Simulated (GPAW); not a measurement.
Entries from a set of simulations; values are calculated unless marked as measured.

```json
{"subject": "Energy-loss spectra of AlAs at finite momentum", "lattice_ang": [[0.0, 2.8304, 2.8304], [2.8304, 0.0, 2.8304], [2.8304, 2.8304, 0.0]], "atoms": [["As", 0.75, 0.75, 0.75], ["Al", 0.0, 0.0, 0.0]], "method": "DFT, PBE, plane-wave PAW (GPAW data sets), scalar-relativistic, RPA, finite momentum transfer (and 3 further levels or steps)", "program": "GPAW 26.7.0", "settings_of_one_run": "response mesh 14×14×14, line width 0.2 eV, local field cutoff 60 eV, cutoff 500 eV, momentum 0.137 Å⁻¹, RPA kernel", "cost": "4 runs, 7.8 min in all on 1 thread of Arm Neoverse V1, shared host (the runs of this entry)", "notes": "The window ends at 36 eV, and stronger loss can lie above it. Excitons are missing, and the PBE gap shifts the onset of loss.", "results": {"centre_of_weight_of_the_strongest_loss_peak_in_the_window": "16.0 eV"}}
```

[Machine, clock and banner lines and Python warnings are left out of the logs.]

[Logs are printed without paths, hosts, clocks, repeated set-up lines and the standing remarks that a program may print on its own settings, such as how far it seeks lower states.]

[Hosts, paths, dates, database ids (printed as entryN), source tags and the programs' standing remarks are cut or masked in the printed files.]
